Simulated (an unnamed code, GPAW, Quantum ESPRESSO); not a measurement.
# The valence band of ZrB2 as photoemission sees it, part 6 of 9

Wanted: projected DOS of ZrB2, weighted into photoemission and X-ray emission spectra, at several levels of theory.

What experiments report for this system:
- Band energy, hole-like band below the Fermi level, seen at M in the kz~0 plane; assigned by the authors to kz-broadened projection of the bulk band along H-L-H (at L): 2.5 eV (ARPES; Fe-flux-grown single crystal cleaved in situ along (001); 20 K; Seen at M in the kz~0 plane but assigned to kz-broadened projection of the H-L-H bulk band; compare with calculation at L, not M.). “Experimental observation of bulk nodal lines and electronic surface states in ZrB2”, 2018, arxiv:1805.00827.

unnamed code, Quantum ESPRESSO 7.5 and GPAW 26.7.0; DFT, PBE, plane-wave PAW, default files, scalar-relativistic (the session's first sound run).

So far. Step 2 (Self-consistent run, DOS and bands): The DOS rests on a finite mesh, so a small value at the Fermi level is uncertain. At the Fermi level the DOS is 0.27 states/eV a cell, and on the broadened curves Zr 4d holds 73 % of the total there. Step 5 (The same cell in Quantum ESPRESSO): The run ends at a pressure of 0.57 GPa.

### Step 8. Quantum ESPRESSO: bands

Level of this step: DFT, PBE, plane waves, ultrasoft GBRV pseudopotentials, scalar-relativistic (Quantum ESPRESSO).

The bands are solved at chosen points on the fixed potential.

bands.in

```
&control
  calculation = 'bands'
  prefix = 'pes'
  outdir = './tmp'
  pseudo_dir = './pp'
  verbosity = 'high'
/
&system
  ibrav = 0
  nat = 3
  ntyp = 2
  ecutwfc = 40.0
  ecutrho = 200.0
  occupations = 'smearing'
  nbnd = 19
  smearing = 'fd'
  degauss = 0.00367
/
&electrons
  conv_thr = 1.8e-08
  mixing_beta = 0.5
  electron_maxstep = 120
  diago_full_acc = .true.
/
ATOMIC_SPECIES
Zr 91.2240 zr_pbe_v1.uspp.F.UPF
B 10.8100 b_pbe_v1.4.uspp.F.UPF
CELL_PARAMETERS angstrom
 3.170000000 0.000000000 0.000000000
 -1.585000000 2.745300530 0.000000000
 0.000000000 0.000000000 3.533000000
ATOMIC_POSITIONS crystal
Zr 0.000000000 0.000000000 0.000000000
B 0.666666667 0.333333333 0.500000000
B 0.333333333 0.666666667 0.500000000
K_POINTS crystal
93
 0.00000000 0.00000000 0.00000000 1
 0.05000000 0.00000000 0.00000000 1
 0.10000000 0.00000000 0.00000000 1
 0.15000000 0.00000000 0.00000000 1
 0.20000000 0.00000000 0.00000000 1
 0.25000000 0.00000000 0.00000000 1
 ! [... 85 more points ...]
 0.33333300 0.33333300 0.05000000 1
 0.33333300 0.33333300 0.00000000 1
```

Command:

```console
> OMP_NUM_THREADS=1 mpirun -n 4 pw.x -nk 4 -in bands.in > bands.out
```

What it wrote:

```text
[banner, memory and clock lines left out]
Program PWSCF v.7.5 starts

          URL

     Atomic positions and unit cell read from directory:
     ./tmp/pes.save/

     Message from routine setup:
     using ibrav=0 with symmetry is DISCOURAGED, use correct ibrav instead

     G-vector sticks info

     bravais-lattice index     =            0
     lattice parameter (alat)  =       5.9904  a.u.
     unit-cell volume          =     207.4863 (a.u.)^3
     number of atoms/cell      =            3
     number of atomic types    =            2
     number of electrons       =        18.00
     number of Kohn-Sham states=           19
     kinetic-energy cutoff     =      40.0000  Ry
     charge density cutoff     =     200.0000  Ry
     Exchange-correlation=  SLA  PW   PBX  PBC
                           (   1   4   3   4   0   0   0)

     celldm(1)=   5.990432  celldm(2)=   0.000000  celldm(3)=   0.000000
     celldm(4)=   0.000000  celldm(5)=   0.000000  celldm(6)=   0.000000

     crystal axes: (cart. coord. in units of alat)
               a(1) = (   1.000000   0.000000   0.000000 )
               a(2) = (  -0.500000   0.866025   0.000000 )
               a(3) = (   0.000000   0.000000   1.114511 )

     reciprocal axes: (cart. coord. in units 2 pi/alat)
               b(1) = (  1.000000  0.577350 -0.000000 )
               b(2) = (  0.000000  1.154701  0.000000 )
               b(3) = (  0.000000 -0.000000  0.897254 )

     PseudoPot. # 1 for Zr read from file:
     ./pp/zr_pbe_v1.uspp.F.UPF
     Pseudo is Ultrasoft + core correction, Zval = 12.0
     Generated by new atomic code, or converted to UPF format
     Using radial grid of  887 points,  6 beta functions with:
                l(1) =   0
                l(2) =   0
                l(3) =   1
                l(4) =   1
                l(5) =   2
                l(6) =   2
     Q(r) pseudized with  6 coefficients,  rinner =    1.200   1.200   1.200
                                                       1.200   1.200

     PseudoPot. # 2 for B  read from file:
     ./pp/b_pbe_v1.4.uspp.F.UPF
     Pseudo is Ultrasoft + core correction, Zval =  3.0
     Generated by new atomic code, or converted to UPF format
     Using radial grid of  781 points,  4 beta functions with:
                l(1) =   0
                l(2) =   0
                l(3) =   1
                l(4) =   1
     Q(r) pseudized with  8 coefficients,  rinner =    1.100   1.100   1.100

     atomic species   valence    mass     pseudopotential
     Zr               12.00    91.22400     Zr( 1.00)
     B                 3.00    10.81000     B ( 1.00)

     24 Sym. Ops., with inversion, found

                                    s                        frac. trans.

      isym =  1     identity

 cryst.   s( 1) = (     1          0          0      )
                  (     0          1          0      )
                  (     0          0          1      )

 cart.    s( 1) = (  1.0000000 -0.0000000  0.0000000 )
                  (  0.0000000  1.0000000  0.0000000 )
                  (  0.0000000  0.0000000  1.0000000 )

      isym =  2     180 deg rotation - cart. axis [0,0,1]

 cryst.   s( 2) = (    -1          0          0      )
                  (     0         -1          0      )
                  (     0          0          1      )

 cart.    s( 2) = ( -1.0000000  0.0000000  0.0000000 )
                  (  0.0000000 -1.0000000  0.0000000 )
                  (  0.0000000  0.0000000  1.0000000 )

      isym =  3     180 deg rotation - cart. axis [0,1,0]

 cryst.   s( 3) = (    -1          0          0      )
                  (     1          1          0      )
                  (     0          0         -1      )

 cart.    s( 3) = ( -1.0000000 -0.0000000  0.0000000 )
                  (  0.0000000  1.0000000  0.0000000 )
                  (  0.0000000  0.0000000 -1.0000000 )

      isym =  4     180 deg rotation - cart. axis [1,0,0]

 cryst.   s( 4) = (     1          0          0      )
                  (    -1         -1          0      )
                  (     0          0         -1      )

 cart.    s( 4) = (  1.0000000  0.0000000  0.0000000 )
                  (  0.0000000 -1.0000000  0.0000000 )
                  (  0.0000000  0.0000000 -1.0000000 )

      isym =  5      60 deg rotation - cryst. axis [0,0,1]

 cryst.   s( 5) = (     1          1          0      )
[...]
cart.    s( 5) = (  0.5000000 -0.8660254  0.0000000 )
[...]
isym =  6      60 deg rotation - cryst. axis [0,0,-1]

 cryst.   s( 6) = (     0         -1          0      )
[...]
cart.    s( 6) = (  0.5000000  0.8660254  0.0000000 )
[...]
isym =  7     120 deg rotation - cryst. axis [0,0,1]

 cryst.   s( 7) = (     0          1          0      )
[...]
cart.    s( 7) = ( -0.5000000 -0.8660254  0.0000000 )
[...]
isym =  8     120 deg rotation - cryst. axis [0,0,-1]

 cryst.   s( 8) = (    -1         -1          0      )
[...]
cart.    s( 8) = ( -0.5000000  0.8660254  0.0000000 )
[...]
isym =  9     180 deg rotation - cryst. axis [1,-1,0]

 cryst.   s( 9) = (     0         -1          0      )
[...]
cart.    s( 9) = (  0.5000000 -0.8660254  0.0000000 )
[...]
isym = 10     180 deg rotation - cryst. axis [2,1,0]

 cryst.   s(10) = (     1          1          0      )
[...]
cart.    s(10) = (  0.5000000  0.8660254  0.0000000 )
[...]
isym = 11     180 deg rotation - cryst. axis [0,1,0]

 cryst.   s(11) = (    -1         -1          0      )
[...]
cart.    s(11) = ( -0.5000000 -0.8660254  0.0000000 )
[...]
isym = 12     180 deg rotation - cryst. axis [1,1,0]

 cryst.   s(12) = (     0          1          0      )
[...]
cart.    s(12) = ( -0.5000000  0.8660254  0.0000000 )
[...]
isym = 13     inversion

 cryst.   s(13) = (    -1          0          0      )
[...]
cart.    s(13) = ( -1.0000000  0.0000000  0.0000000 )
[...]
isym = 14     inv. 180 deg rotation - cart. axis [0,0,1]

 cryst.   s(14) = (     1          0          0      )
[...]
cart.    s(14) = (  1.0000000 -0.0000000  0.0000000 )
[...]
isym = 15     inv. 180 deg rotation - cart. axis [0,1,0]

 cryst.   s(15) = (     1          0          0      )
[...]
cart.    s(15) = (  1.0000000  0.0000000  0.0000000 )
[...]
k(   13) = (   0.4666666   0.3464100   0.0000000), wk =   0.0215054
        k(   14) = (   0.4499999   0.3752775   0.0000000), wk =   0.0215054
        k(   15) = (   0.4333332   0.4041450   0.0000000), wk =   0.0215054
        k(   16) = (   0.4166665   0.4330124   0.0000000), wk =   0.0215054
[...]
cryst. coord.
[...]
k(   86) = (   0.3333330   0.3333330   0.3500000), wk =   0.0215054
        k(   87) = (   0.3333330   0.3333330   0.3000000), wk =   0.0215054
        k(   88) = (   0.3333330   0.3333330   0.2500000), wk =   0.0215054
        k(   89) = (   0.3333330   0.3333330   0.2000000), wk =   0.0215054
        k(   90) = (   0.3333330   0.3333330   0.1500000), wk =   0.0215054
        k(   91) = (   0.3333330   0.3333330   0.1000000), wk =   0.0215054
        k(   92) = (   0.3333330   0.3333330   0.0500000), wk =   0.0215054
        k(   93) = (   0.3333330   0.3333330   0.0000000), wk =   0.0215054

     Dense  grid:     9925 G-vectors     FFT dimensions: (  27,  27,  32)

     Smooth grid:     7071 G-vectors     FFT dimensions: (  25,  25,  27)

     Check: negative core charge=   -0.000001

     The potential is recalculated from file :
     ./tmp/pes.save/charge-density

     negative rho (up, down):  6.239E-02 0.000E+00
     Starting wfcs are   21 randomized atomic wfcs

     Band Structure Calculation
     Davidson diagonalization with overlap

     Computing kpt #:     1  of    24 on this pool

     Computing kpt #:     2  of    24 on this pool

     Computing kpt #:     3  of    24 on this pool

     Computing kpt #:     4  of    24 on this pool

     Computing kpt #:     5  of    24 on this pool

     Computing kpt #:     6  of    24 on this pool

     Computing kpt #:     7  of    24 on this pool

     Computing kpt #:     8  of    24 on this pool

     Computing kpt #:     9  of    24 on this pool

     Computing kpt #:    10  of    24 on this pool

     Computing kpt #:    11  of    24 on this pool

     Computing kpt #:    12  of    24 on this pool

     Computing kpt #:    13  of    24 on this pool

     Computing kpt #:    14  of    24 on this pool

     Computing kpt #:    15  of    24 on this pool

     Computing kpt #:    16  of    24 on this pool

     Computing kpt #:    17  of    24 on this pool

     Computing kpt #:    18  of    24 on this pool

     Computing kpt #:    19  of    24 on this pool

     Computing kpt #:    20  of    24 on this pool

     Computing kpt #:    21  of    24 on this pool

     Computing kpt #:    22  of    24 on this pool

     Computing kpt #:    23  of    24 on this pool

     Computing kpt #:    24  of    24 on this pool

     ethr =  1.00E-10,  avg # of iterations = 27.4

     End of band structure calculation

          k = 0.0000 0.0000 0.0000 (   865 PWs)   bands (ev):

   -32.7493 -10.9364 -10.3847 -10.3847   3.1721  13.2620  13.2620  13.3146
    13.5442  19.2941  19.2941  20.0668  20.0668  20.7648  21.0397  21.0397
    23.7053  25.1704  31.3471

          k = 0.0500 0.0289 0.0000 (   869 PWs)   bands (ev):

   -32.7465 -10.9322 -10.4094 -10.3900   3.2225  13.1085  13.2638  13.3642
    13.4869  19.2620  19.3795  19.6842  19.8078  20.9977  21.3138  21.4429
    23.5307  25.2714  31.4563

          k = 0.1000 0.0577 0.0000 (   869 PWs)   bands (ev):

   -32.7383 -10.9201 -10.4805 -10.4055   3.3715  12.6930  13.2641  13.3303
    13.5015  19.0505  19.1708  19.4602  19.5955  21.5935  21.7017  22.2249
    23.1206  25.5487  31.7776

          k = 0.1500 0.0866 0.0000 (   873 PWs)   bands (ev):

   -32.7256 -10.9011 -10.5895 -10.4294   3.6129  12.1087  13.1105  13.2511
    13.6867  18.4753  19.0342  19.2512  19.8113  21.9647  22.4660  22.7340
    23.1597  25.9176  32.2936

          k = 0.2000 0.1155 0.0000 (   881 PWs)   bands (ev):

   -32.7095 -10.8771 -10.7240 -10.4594   3.9381  11.4350  12.8656  13.2134
    13.8456  18.1028  18.8706  19.2208  19.8171  22.1165  22.6644  23.5094
    24.1993  26.2433  32.9790

          k = 0.2500 0.1443 0.0000 (   888 PWs)   bands (ev):

   -32.6916 -10.8697 -10.8503 -10.4924   4.3372  10.7214  12.6257  13.1483
    13.8886  18.0533  18.6989  19.3662  19.5347  22.1905  23.0236  24.6538
    25.3180  26.3822  33.8031

          k = 0.3000 0.1732 0.0000 (   884 PWs)   bands (ev):

   -32.6736 -11.0120 -10.8234 -10.5252   4.8005   9.9952  12.4115  13.0639
    13.7840  18.3696  18.5362  19.1191  19.6556  22.2214  23.6585  25.7911
    26.2750  26.4894  33.9365

          k = 0.3500 0.2021 0.0000 (   886 PWs)   bands (ev):

   -32.6573 -11.1376 -10.7990 -10.5545   5.3190   9.2713  12.2360  12.9756
    13.5925  18.3963  18.7154  18.9822  20.0319  22.2351  24.3993  25.6544
    27.1128  27.6736  33.1304

          k = 0.4000 0.2309 0.0000 (   882 PWs)   bands (ev):

[...]
28.2782  28.7952  32.3233

          k = 0.4500 0.2598 0.0000 (   884 PWs)   bands (ev):

[...]
29.3741  29.6920  31.4939

          k = 0.5000 0.2887 0.0000 (   884 PWs)   bands (ev):

[...]
30.0626  30.1188  30.8468

          k = 0.4833 0.3175 0.0000 (   886 PWs)   bands (ev):

[...]
29.9782  30.0735  30.9249

          k = 0.4667 0.3464 0.0000 (   892 PWs)   bands (ev):

[...]
29.7833  29.9493  31.1005

          k = 0.4500 0.3753 0.0000 (   884 PWs)   bands (ev):

[...]
29.5428  29.7699  31.3079

          k = 0.4333 0.4041 0.0000 (   892 PWs)   bands (ev):

[...]
29.2820  29.5546  31.3265

          k = 0.4167 0.4330 0.0000 (   898 PWs)   bands (ev):

[...]
29.0108  29.3155  30.8235

[...]
k = 0.3333 0.5773 0.3140 (   888 PWs)   bands (ev):

[...]
25.9999  28.0020  30.7659

          k = 0.3333 0.5773 0.2692 (   885 PWs)   bands (ev):

[...]
26.3836  28.5098  30.3329

          k = 0.3333 0.5773 0.2243 (   900 PWs)   bands (ev):

[...]
26.7275  29.0262  29.8659

          k = 0.3333 0.5773 0.1795 (   906 PWs)   bands (ev):

[...]
27.0113  29.4008  29.4008

          k = 0.3333 0.5773 0.1346 (   912 PWs)   bands (ev):

   -32.6148 -11.0288 -11.0288 -10.8007   7.9000   7.9000   9.3407  13.3476
    13.3476  18.2188  18.2188  19.2249  23.9021  23.9021  26.0724  27.2249
    27.2249  28.9733  28.9734

          k = 0.3333 0.5773 0.0897 (   903 PWs)   bands (ev):

   -32.6167 -11.0348 -11.0348 -10.7687   8.0164   8.0164   9.1467  13.3935
    13.3935  17.8106  17.8106  19.1261  24.1519  24.1519  26.9155  27.3637
    27.3637  28.6248  28.6248

          k = 0.3333 0.5773 0.0449 (   909 PWs)   bands (ev):

   -32.6180 -11.0387 -11.0387 -10.7480   8.0931   8.0931   9.0251  13.4299
    13.4299  17.5471  17.5471  19.0645  24.3325  24.3325  27.4306  27.4306
    27.7398  28.3991  28.3991

          k = 0.3333 0.5773 0.0000 (   906 PWs)   bands (ev):

   -32.6184 -11.0400 -11.0400 -10.7409   8.1199   8.1199   8.9837  13.4439
    13.4439  17.4557  17.4557  19.0436  24.3996  24.3996  27.4468  27.4468
    28.2906  28.3227  28.3228

     XML data file, pseudopotentials, collected wavefunctions

```

Electronic bands along the path, in eV, zero at the Fermi level; # counts the bands kept:

```
    point     #2     #3     #4     #5     #6    #7    #8    #9
        Γ  -2.72  -2.72  -2.67  -2.44   3.31  3.31  4.08  4.08
  halfway  -5.26  -3.36  -2.84  -2.10   2.07  2.71  3.38  3.55
        M  -8.60  -3.98  -3.15  -2.77   2.14  2.21  4.83  4.90
  halfway  -8.42  -5.17  -3.62  -0.80  -0.63  3.02  4.32  5.58
        K  -7.87  -7.00  -2.54  -2.54   1.47  1.47  3.06  8.41
  halfway  -5.50  -3.88  -3.44  -1.20   1.30  1.35  4.11  5.55
        Γ  -2.72  -2.72  -2.67  -2.44   3.31  3.31  4.08  4.08
  halfway  -5.28  -2.15  -2.15  -0.01   1.21  1.21  2.53  2.53
        A  -7.05  -1.06  -1.06   0.24   0.24  0.69  0.69  1.74
  halfway  -5.48  -4.83  -3.62  -1.67   2.36  2.57  2.62  4.05
        L  -7.09  -4.70  -4.22  -2.10   3.65  3.99  5.20  6.14
  halfway  -7.65  -4.89  -3.63  -2.35   3.79  5.03  5.53  6.16
        H  -8.83  -5.02  -2.77  -2.77   4.00  5.93  5.93  6.47
  halfway  -5.41  -4.99  -4.07  -2.05   2.45  3.31  3.47  4.28
        A  -7.05  -1.06  -1.06   0.24   0.24  0.69  0.69  1.74
jump to L  -7.09  -4.70  -4.22  -2.10   3.65  3.99  5.20  6.14
  halfway  -8.25  -4.05  -3.08  -2.94   1.44  4.08  5.01  6.19
        M  -8.60  -3.98  -3.15  -2.77   2.14  2.21  4.83  4.90
jump to H  -8.83  -5.02  -2.77  -2.77   4.00  5.93  5.93  6.47
  halfway  -8.38  -6.10  -2.72  -2.72   3.35  3.35  3.52  7.37
        K  -7.87  -7.00  -2.54  -2.54   1.47  1.47  3.06  8.41
```

Of the bands kept, 2 cross the Fermi level on this path.

(Part 6 of 9 ends here.)

[Logs are printed without paths, hosts, clocks, repeated set-up lines and the standing remarks that a program may print on its own settings, such as how far it seeks lower states.]

[Hosts, paths, dates, database ids (printed as entryN), source tags and the programs' standing remarks are cut or masked in the printed files.]

[Maps of the electrostatic potential energy from the unnamed code leave out the sawtooth potential of an applied field or a dipole correction, so their vacuum need not be flat; work functions include it.]

[Peak lists hold at most the 14 tallest peaks of each spectrum; further lines can be left out.]
